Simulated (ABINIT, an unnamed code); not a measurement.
# Excitons of NbAgO3 (Pm-3m): kernels and approximations, part 2 of 3

Aim: the absorption spectrum of NbAgO3 (Pm-3m) with electron-hole interaction, and what each part of the kernel does.

ABINIT 10.8.3.22 (patched build) and the unnamed code; LDA and many-body steps on it, plane waves. Known limits of the many-body steps: not at the basis limit; d shell near the gap, gap tends to lie low; no spin-orbit coupling; coarse k mesh; bindings not settled in the k mesh.

So far. Step 4 (Self-energy, 2×2×2 mesh, 56 bands, screening to 98 eV): The gap on the mesh goes from 1.31 eV to 2.54 eV, a correction of +1.23 eV. Step 5 (Excitons): The lowest state lies at 2.484 eV, 0.262 eV under the direct gap.

### 6. Triplet (no exchange term)

Level of this step: Bethe-Salpeter equation on LDA with a scissors shift, plane waves, norm-conserving pseudopotentials (ABINIT).

The input, run.abi:

```
acell 3*1.0 Angstrom
rprim 
  4.023986000000 0.000000000000 0.000000000000
  0.000000000000 4.023986000000 0.000000000000
  0.000000000000 0.000000000000 4.023986000000
ntypat 3
znucl 41 47 8
natom 5
typat 1 2 3 3 3
xred 
  0.000000000000 0.000000000000 0.000000000000
  0.500000000000 0.500000000000 0.500000000000
  0.500000000000 0.000000000000 0.000000000000
  0.000000000000 0.500000000000 0.000000000000
  0.000000000000 0.000000000000 0.500000000000
pp_dirpath "pseudos"
pseudos "Nb.upf, Ag.upf, O.upf"
ecut 39
ngkpt 2 2 2
nshiftk 1
shiftk 0 0 0
kptopt 1
chksymbreak 0
istwfk *1
occopt 1
irdwfk 1
optdriver 99
bs_calctype 1
mbpt_sciss 1.232 eV
bs_loband 12
nband 29
bs_exchange_term 0
bs_coulomb_term 11
bs_coupling 0
bs_algorithm 1
bs_freq_mesh 0 7 0.05 eV
zcut 0.15 eV
ecuteps 3.6
ecutwfn 19.5
inclvkb 2
irdscr 1
indata_prefix "in"
outdata_prefix "out"
tmpdata_prefix "tmp"
```

On the command line:

```sh
$ abinit run.abi > log
```

Numbers of over 12 decimals in the logs are rounded to 6 here.

What it wrote:

```text
.Version 10.8.3.22 of ABINIT. v10.8.2 released Aug 2026.

 Symmetries : space group Pm -3 m (#221); Bravais cP (primitive cubic)
[... echo of the input left out ...]
== DATASET  1 ==================================================================
-   mpi_nproc: 1, omp_nthreads: -1 (-1 if OMP is not activated)

--- !DatasetInfo
iteration_state: {dtset: 1, }
dimensions: {natom: 5, nkpt: 4, mband: 29, nsppol: 1, nspinor: 1, nspden: 1, mpw: 1856, }
cutoff_energies: {ecut:  19.5, pawecutdg:  -1.0, }
electrons: {nelect:   5.00000000E+01, charge:   0.00000000E+00, occopt:   1.00000000E+00, tsmear:   1.00000000E-02, }

 Exciton: Calculation of dielectric properties by solving the Bethe-Salpeter equation
 in frequency domain and reciprocal space on a transitions basis set.
 Based on a program developed by L. Reining, V. Olevano, F. Sottile,
 S. Albrecht, and G. Onida. Incorporated in ABINIT by M. Giantomassi.

.Using double precision arithmetic ; gwpc =  8

[... cell and pseudopotentials left out ...]
--------------------------------------------------------------------------------

 ==== K-mesh for the wavefunctions ====
 Number of points in the irreducible wedge :     4
[... list of points left out ...]
 Together with 48 symmetry operations and time-reversal symmetry
 yields     8 points in the full Brillouin Zone.

 ==== Q-mesh for the screening function ====
 Number of points in the irreducible wedge :     4
[... list of points left out ...]
 Together with 48 symmetry operations and time-reversal symmetry
 yields     8 points in the full Brillouin Zone.

 vcoul_init : cutoff-mode = AUXILIARY_FUNCTION
 q-points for optical limit:   1
     1)      0.000010    0.000020    0.000030
 setmesh: FFT mesh size selected  =    24x   24x   24
[...]
average of density, n =  0.113606
 r_s =    1.2809
 omega_plasma =   32.5129 [eV]

. Writing resonant excitonic Hamiltonian on file out_BSR; file size=   0.00 [Gb].
 Direct diagonalization of the resonant excitonic Hamiltonian, Matrix size= 448
. Using LAPACK sequential version.
 Excitonic eigenvalues in eV up to n=   32
   2.45243   2.45244   2.45471   2.47804   2.48034   2.48035   2.54216   2.54217
   2.56332   3.33385   3.33418   3.33419   3.33778   3.33779   3.33827   3.50358
   3.50359   3.50570   3.61700   3.61703   3.61703   3.67753   3.67755   3.68044
   3.71738   3.71740   3.73218   3.73219   3.73246   3.73247   3.73247   3.74400

 First excitonic eigenvalue=    2.45 [eV]
 Last  excitonic eigenvalue=   11.84 [eV]

 GW  direct gap       2.75  0.00 [eV]
 EXC direct gap       2.45  0.00 [eV]
 EXC binding energy   0.29  0.00 [eV]

 Excitonic eigenvalues up to the GW energy gap [eV]
  1 (  2.45  0.00)
  2 (  2.45  0.00)
  3 (  2.45  0.00)
[...]
8 (  2.54  0.00)
  9 (  2.56  0.00)

 Macroscopic dielectric function:
 omega [eV] <KS_RPA_nlf>  <GW_RPA_nlf>  <BSE>
   0.0000  15.4834   0.0000  10.1261   0.0000  11.7779   0.0000
   0.0500  15.4933   0.0615  10.1282   0.0124  11.7812   0.0203
   0.1000  15.5231   0.1237  10.1344   0.0249  11.7913   0.0408
[...]
0.4000  16.1533   0.5549  10.2596   0.1029  11.9968   0.1704
   0.4500  16.3446   0.6459  10.2959   0.1169  12.0566   0.1942

 Writing KS-RPA macroscopic dielectric function without local fields to file: out_RPA_NLF_MDF
 Writing GW-RPA macroscopic dielectric function without local fields to file: out_GW_NLF_MDF
 Writing EXC Macroscopic dielectric function to file: out_EXC_MDF

== END DATASET(S) ==============================================================
================================================================================

 -outvars: echo values of variables after computation  --------
           etotal      0.0000000000E+00
            nband          29
             nkpt           4
          spgroup         221
 [... the other variables as echoed above ...]

 Calculation completed.
```

The lowest triplet lies at 2.452 eV; without spin-orbit coupling triplets are dark, so no spectrum is read.

### 7. Beyond Tamm-Dancoff

run.abi: that of step 6 with these lines changed.

```diff
@@ -31,5 +31,5 @@
 nband 29
-bs_exchange_term 0
+bs_exchange_term 1
 bs_coulomb_term 11
-bs_coupling 0
+bs_coupling 1
 bs_algorithm 1
```

On the command line:

```sh
$ abinit run.abi > log
```

What it wrote:

```text
.Version 10.8.3.22 of ABINIT. v10.8.2 released Aug 2026.

 Symmetries : space group Pm -3 m (#221); Bravais cP (primitive cubic)
[... echo of the input left out ...]
== DATASET  1 ==================================================================
-   mpi_nproc: 1, omp_nthreads: -1 (-1 if OMP is not activated)

--- !DatasetInfo
iteration_state: {dtset: 1, }
dimensions: {natom: 5, nkpt: 4, mband: 29, nsppol: 1, nspinor: 1, nspden: 1, mpw: 1856, }
cutoff_energies: {ecut:  19.5, pawecutdg:  -1.0, }
electrons: {nelect:   5.00000000E+01, charge:   0.00000000E+00, occopt:   1.00000000E+00, tsmear:   1.00000000E-02, }

 Exciton: Calculation of dielectric properties by solving the Bethe-Salpeter equation
 in frequency domain and reciprocal space on a transitions basis set.
 Based on a program developed by L. Reining, V. Olevano, F. Sottile,
 S. Albrecht, and G. Onida. Incorporated in ABINIT by M. Giantomassi.

.Using double precision arithmetic ; gwpc =  8

[... cell and pseudopotentials left out ...]
--------------------------------------------------------------------------------

 ==== K-mesh for the wavefunctions ====
 Number of points in the irreducible wedge :     4
[... list of points left out ...]
 Together with 48 symmetry operations and time-reversal symmetry
 yields     8 points in the full Brillouin Zone.

 ==== Q-mesh for the screening function ====
 Number of points in the irreducible wedge :     4
[... list of points left out ...]
 Together with 48 symmetry operations and time-reversal symmetry
 yields     8 points in the full Brillouin Zone.

 vcoul_init : cutoff-mode = AUXILIARY_FUNCTION
 q-points for optical limit:   1
     1)      0.000010    0.000020    0.000030
 setmesh: FFT mesh size selected  =    24x   24x   24
[...]
q = (  0.000000  0.000000  1.210251) [r.l.u.]
 q = (  1.210251  0.000000  0.000000) [r.l.u.]
 q = (  0.000000  1.210251  0.000000) [r.l.u.]
 q = (  0.000000  0.000000  1.210251) [r.l.u.]
 Number of electrons calculated from density =   49.9535; Expected =   50.0000
 average of density, n =  0.113606
 r_s =    1.2809
 omega_plasma =   32.5129 [eV]

. Writing resonant excitonic Hamiltonian on file out_BSR; file size=   0.00 [Gb].
. Writing coupling excitonic Hamiltonian on file out_BSC; file size=   0.00 [Gb].
. Direct diagonalization of the full excitonic Hamiltonian, Matrix size= 896
. Using LAPACK sequential version to solve FHv = ev with H positive definite.
 First excitonic eigenvalue:    2.48 [eV].
 Last  excitonic eigenvalue:   13.00 [eV].

 GW  direct gap       2.75  0.00 [eV]
 EXC direct gap       2.48  0.00 [eV]
 EXC binding energy   0.26  0.00 [eV]

 Excitonic eigenvalues up to the GW energy gap [eV]
449 (  2.48  0.00)
450 (  2.49  0.00)
451 (  2.49  0.00)
[...]
456 (  2.55  0.00)
457 (  2.56  0.00)

 Macroscopic dielectric function:
 omega [eV] <KS_RPA_nlf>  <GW_RPA_nlf>  <BSE>
   0.0000  15.4834   0.0000  10.1261   0.0000  11.1841   0.0000
   0.0500  15.4933   0.0615  10.1282   0.0124  11.1871   0.0181
   0.1000  15.5231   0.1237  10.1344   0.0249  11.1960   0.0362
[...]
0.4000  16.1533   0.5549  10.2596   0.1029  11.3785   0.1510
   0.4500  16.3446   0.6459  10.2959   0.1169  11.4315   0.1719

 Writing KS-RPA macroscopic dielectric function without local fields to file: out_RPA_NLF_MDF
 Writing GW-RPA macroscopic dielectric function without local fields to file: out_GW_NLF_MDF
 Writing EXC Macroscopic dielectric function to file: out_EXC_MDF

== END DATASET(S) ==============================================================
================================================================================

 -outvars: echo values of variables after computation  --------
           etotal      0.0000000000E+00
            nband          29
             nkpt           4
          spgroup         221
 [... the other variables as echoed above ...]

 Calculation completed.
```

Numbers from this step:

```
direct gap of the transition levels              : 2.746 eV
transitions in the window                        : 448
lowest state                                     : 2.48 eV
binding of the lowest state below the direct gap : 0.2659 eV
Coulomb term of one mesh cell                    : 0.2766 eV
```

The binding is 0.96 times the screened Coulomb term of one mesh cell (0.28 eV), so it is not shown settled.

The lowest state lies at 2.480 eV, 0.266 eV under the direct gap.

Mean over the three Cartesian directions of q; broadening 0.15 eV; transition window only. Limits: finite bands, cutoff and mesh; d shell near the gap, gap tends to lie low; no spin-orbit coupling; coarse k mesh; exciton not shown settled in the k mesh. Table of ε₂ by photon energy; read off at these points:

| photon energy (eV) | BSE | no electron-hole interaction | Kohn-Sham, no shift |
| --- | --- | --- | --- |
| 0.00 | 0 | 0 | 0 |
| 0.20 | 0.073 | 0.0501 | 0.253 |
| 0.40 | 0.151 | 0.103 | 0.555 |
| 0.60 | 0.240 | 0.162 | 0.983 |
| 0.80 | 0.348 | 0.230 | 1.71 |
| 1.00 | 0.488 | 0.314 | 3.24 |
| 1.20 | 0.682 | 0.423 | 7.57 |
| 1.40 | 0.971 | 0.572 | 25.3 |
| 1.50 | 1.18 | 0.669 | 39.2 |
| 1.60 | 1.44 | 0.790 | 30.0 |
| 1.80 | 2.32 | 1.14 | 9.63 |
| 2.00 | 4.26 | 1.76 | 5.56 |
| 2.20 | 10.0 | 3.06 | 6.23 |
| 2.40 | 33.9 | 6.60 | 13.4 |
| 2.50 | 48.6 | 11.1 | 23.3 |
| 2.60 | 34.0 | 20.6 | 31.4 |
| 2.75 | 14.0 | 39.6 | 32.3 |
| 2.80 | 11.1 | 35.2 | 31.4 |
| 3.00 | 6.80 | 11.3 | 11.3 |
| 3.20 | 9.33 | 5.89 | 4.67 |
| 3.40 | 21.1 | 5.93 | 2.80 |
| 3.60 | 22.7 | 11.5 | 2.31 |
| 3.65 | 24.0 | 14.9 | 2.33 |
| 3.80 | 18.6 | 30.1 | 2.92 |
| 4.00 | 6.96 | 32.4 | 5.84 |
| 4.20 | 3.28 | 13.6 | 7.70 |
| 4.40 | 2.21 | 5.27 | 15.0 |
| 4.60 | 2.03 | 3.01 | 5.42 |
| 4.80 | 2.83 | 2.36 | 2.20 |
| 5.00 | 6.30 | 2.74 | 1.38 |
| 5.20 | 12.2 | 5.35 | 1.18 |
| 5.25 | 13.1 | 6.10 | 1.07 |
| 5.40 | 8.64 | 7.04 | 0.840 |
| 5.60 | 3.77 | 15.0 | 0.878 |
| 5.80 | 1.66 | 6.57 | 1.38 |
| 6.00 | 1.08 | 2.48 | 3.24 |
| 6.20 | 1.02 | 1.46 | 1.76 |
| 6.40 | 0.753 | 1.26 | 1.24 |
| 6.60 | 0.791 | 0.885 | 2.01 |
| 6.80 | 1.28 | 0.864 | 2.82 |

### 8. RPA with local fields (no direct term)

run.abi: that of step 7 with these lines changed.

```diff
@@ -30,8 +30,8 @@
 bs_loband 12
-nband 29
+nband 31
 bs_exchange_term 1
-bs_coulomb_term 11
-bs_coupling 1
-bs_algorithm 1
-bs_freq_mesh 0 7 0.05 eV
+bs_coulomb_term 0
+bs_coupling 0
+bs_algorithm 2
+bs_freq_mesh 0 9 0.05 eV
 zcut 0.15 eV
@@ -41,2 +41,4 @@
 irdscr 1
+bs_haydock_niter 300
+bs_haydock_tol -0.02 0
 indata_prefix "in"
```

On the command line:

```sh
$ abinit run.abi > log
```

What it wrote:

```text
.Version 10.8.3.22 of ABINIT. v10.8.2 released Aug 2026.

 Symmetries : space group Pm -3 m (#221); Bravais cP (primitive cubic)
[... echo of the input left out ...]
== DATASET  1 ==================================================================
-   mpi_nproc: 1, omp_nthreads: -1 (-1 if OMP is not activated)

--- !DatasetInfo
iteration_state: {dtset: 1, }
dimensions: {natom: 5, nkpt: 4, mband: 31, nsppol: 1, nspinor: 1, nspden: 1, mpw: 1856, }
cutoff_energies: {ecut:  19.5, pawecutdg:  -1.0, }
[...]
0.0500  17.9911   0.0623  12.2439   0.0129  11.9695   0.0120
   0.1000  18.0213   0.1253  12.2503   0.0259  11.9755   0.0241
[...]
0.4000  18.6597   0.5616  12.3805   0.1069  12.0966   0.0994
   0.4500  18.8534   0.6534  12.4182   0.1214  12.1316   0.1128

== END DATASET(S) ==============================================================
================================================================================

 -outvars: echo values of variables after computation  --------
           etotal      0.0000000000E+00
            nband          31
             nkpt           4
          spgroup         221
 [... the other variables as echoed above ...]

 Calculation completed.
```

Numbers from this step:

* direct gap of the transition levels: 2.746 eV
* transitions in the window: 672

The ε₂ has structure finer than the step of the table below, so its rows give means over 0.25 eV, whole bins alone (the curve runs from 0 to 9 eV). Peaks (eV: height): BSE 2.750: 36.1, 4.050: 31.8, 5.700: 15.2, 7.350: 21.4, 7.750: 20.4; no electron-hole interaction 2.750: 39.7, 4.000: 32.4, 5.600: 15.2, 7.350: 21.1; Kohn-Sham, no shift 1.500: 39.3, 2.750: 32.3, 4.400: 15.2, 6.100: 20.9, 8.150: 16.5.

Mean over the three Cartesian directions of q; broadening 0.15 eV; transition window only. Limits: finite bands, cutoff and mesh; d shell near the gap, gap tends to lie low; no spin-orbit coupling; coarse k mesh. ε₂ against photon energy; means over each step:

| photon energy (eV) | BSE | no electron-hole interaction | Kohn-Sham, no shift |
| --- | --- | --- | --- |
| 0.25 | 0.0611 | 0.0657 | 0.331 |
| 0.50 | 0.127 | 0.137 | 0.769 |
| 0.75 | 0.204 | 0.220 | 1.54 |
| 1.00 | 0.301 | 0.326 | 3.45 |
| 1.25 | 0.433 | 0.472 | 11.3 |
| 1.50 | 0.630 | 0.692 | 32.4 |
| 1.75 | 0.961 | 1.07 | 14.0 |
| 2.00 | 1.61 | 1.83 | 5.93 |
| 2.25 | 3.28 | 3.86 | 7.77 |
| 2.50 | 10.1 | 12.7 | 22.8 |
| 2.75 | 30.1 | 32.6 | 30.4 |
| 3.00 | 13.9 | 12.8 | 12.8 |
| 3.25 | 5.79 | 5.91 | 4.31 |
| 3.50 | 7.35 | 8.34 | 2.63 |
| 3.75 | 21.2 | 24.2 | 2.91 |
| 4.00 | 29.9 | 29.8 | 5.69 |
| 4.25 | 15.8 | 11.7 | 10.3 |
| 4.50 | 4.90 | 4.13 | 10.3 |
| 4.75 | 2.78 | 2.63 | 3.30 |
| 5.00 | 2.89 | 3.07 | 2.18 |
| 5.25 | 5.08 | 5.93 | 2.31 |
| 5.50 | 7.72 | 10.9 | 2.43 |
| 5.75 | 12.7 | 9.65 | 4.86 |
| 6.00 | 4.66 | 3.13 | 15.2 |
| 6.25 | 2.48 | 2.21 | 17.7 |
| 6.50 | 2.37 | 2.32 | 17.2 |
| 6.75 | 2.47 | 2.52 | 8.12 |
| 7.00 | 4.79 | 5.27 | 4.23 |
| 7.25 | 15.2 | 16.1 | 4.18 |
| 7.50 | 17.7 | 17.5 | 5.88 |
| 7.75 | 17.9 | 16.8 | 7.10 |
| 8.00 | 8.84 | 7.69 | 13.3 |
| 8.25 | 4.73 | 4.10 | 11.5 |
| 8.50 | 3.99 | 4.35 | 4.17 |
| 8.75 | 5.34 | 5.87 | 2.22 |

### 9. Dielectric constant by perturbation theory

This step: unnamed code; DFT, LDA, linear response to an electric field, plane waves, PAW.

ε∞ sets how strongly the crystal screens. Perturbation theory gives it with local fields and without a sum over empty bands.

The input, input.yaml:

```yaml
crystal:
  lattice:
    - [4.023986, 0.0, 0.0]
    - [0.0, 4.023986, 0.0]
    - [0.0, 0.0, 4.023986]
  atoms:
    - { symbol: Nb, position: [0.0, 0.0, 0.0] }
    - { symbol: Ag, position: [0.5, 0.5, 0.5] }
    - { symbol: O, position: [0.5, 0.0, 0.0] }
    - { symbol: O, position: [0.0, 0.5, 0.0] }
    - { symbol: O, position: [0.0, 0.0, 0.5] }
kpoints:
  mp_grid: { grid: [6, 6, 6] }
hamiltonian:
  xc: lda
scf:
  occupations: { method: fixed }
dielectric: {}
```

On the command line:

```sh
$ dft run input.yaml --threads 1 --pin off --max-ram 1382MiB --backend cpu --events-out ev --progress --plain --runs-dir out
```

What it wrote:

```text
Engine: dft, aarch64-unknown-linux-gnu
Pseudopotentials: kind: paw
Pseudopotential: Nb, paw, valence charge 13, recommended cutoff 420 eV (normal), Nb.paw
Pseudopotential: Ag, paw, valence charge 19, recommended cutoff 420 eV (normal), Ag.paw
Pseudopotential: O, paw, valence charge 6, recommended cutoff 420 eV (normal), O.paw
Functional definition: SPW92
  exchange = slater_x
  correlation = pw_c
[...]
site 2:
[...]
site 3:
[...]
0.00000    0.00000   -1.87149
    site 4:
        -1.87149    0.00000    0.00000
        -0.00000   -1.87149   -0.00000
         0.00000    0.00000   -7.66894
  Z* charge neutrality: 2.316e-2 e pre-enforcement
  solved inside a basis spanned on kpoints, on 6×6×6 k-points, its susceptibility summed on 12×12×12: ε∞ is read to err by 3.5e-2, Z* by 5.4e-2 e (field_mesh: kpoints solves on kpoints); Z* is corrected for what the basis lacks
[key lines of the parts left out:]
SCF converged after 9 iterations
Free energy (F): -13567.786210 eV
Fermi energy:    9.603488 eV
```

The job ended after 57 s (1 thread; peak memory 0.58 GiB).

The field response gives a mean ε∞ of 8.17, which the model screening below takes as its input.

### 10. Model screening

This step: ABINIT 10.8.3.22 (patched build); Bethe-Salpeter equation on LDA with a scissors shift, plane waves, norm-conserving pseudopotentials.

run.abi: that of step 8 with these lines changed.

```diff
@@ -32,3 +32,3 @@
 bs_exchange_term 1
-bs_coulomb_term 0
+bs_coulomb_term 21
 bs_coupling 0
@@ -40,3 +40,4 @@
 inclvkb 2
-irdscr 1
+mdf_epsinf 8.17
+irdden 1
 bs_haydock_niter 300
```

On the command line:

```sh
$ abinit run.abi > log
```

What it wrote:

```text
.Version 10.8.3.22 of ABINIT. v10.8.2 released Aug 2026.

 Symmetries : space group Pm -3 m (#221); Bravais cP (primitive cubic)
[... echo of the input left out ...]
== DATASET  1 ==================================================================
-   mpi_nproc: 1, omp_nthreads: -1 (-1 if OMP is not activated)

--- !DatasetInfo
iteration_state: {dtset: 1, }
dimensions: {natom: 5, nkpt: 4, mband: 31, nsppol: 1, nspinor: 1, nspden: 1, mpw: 1856, }
cutoff_energies: {ecut:  19.5, pawecutdg:  -1.0, }
[...]
0.0500  17.9911   0.0623  12.2439   0.0129  14.7507   0.0248
   0.1000  18.0213   0.1253  12.2503   0.0259  14.7630   0.0496
[...]
0.4000  18.6597   0.5616  12.3805   0.1069  15.0135   0.2088
   0.4500  18.8534   0.6534  12.4182   0.1214  15.0867   0.2384

== END DATASET(S) ==============================================================
================================================================================

 -outvars: echo values of variables after computation  --------
           etotal      0.0000000000E+00
            nband          31
             nkpt           4
          spgroup         221
 [... the other variables as echoed above ...]

 Calculation completed.
```

This step gave:

```
direct gap of the transition levels : 2.746 eV
transitions in the window           : 672
Coulomb term of one mesh cell       : 0.6220 eV
```

(Part 2 of 3 ends here.)

[Paths, hosts, dates, memory and timing lines, banners, echoed tables and standing remarks are left out of the program output.]

[Logs are printed without paths, hosts, clocks, repeated set-up lines and the standing remarks that a program may print on its own settings, such as how far it seeks lower states.]

[Runs of the session that timed out or met a known fault of the program may be left out.]

[Hosts, paths, dates, database ids (printed as entryN), source tags and the programs' standing remarks are cut or masked in the printed files.]

[G0W0 gaps are taken among the corrected bands and points alone; a level outside them can change the order at an edge.]

[Where the unnamed code stands beside ABINIT at settings called matched, ABINIT's density can come from a denser mesh and the files from another edition; pairs whose starting gaps differed by over 0.03 eV were left out, so agreement reads better than it is.]
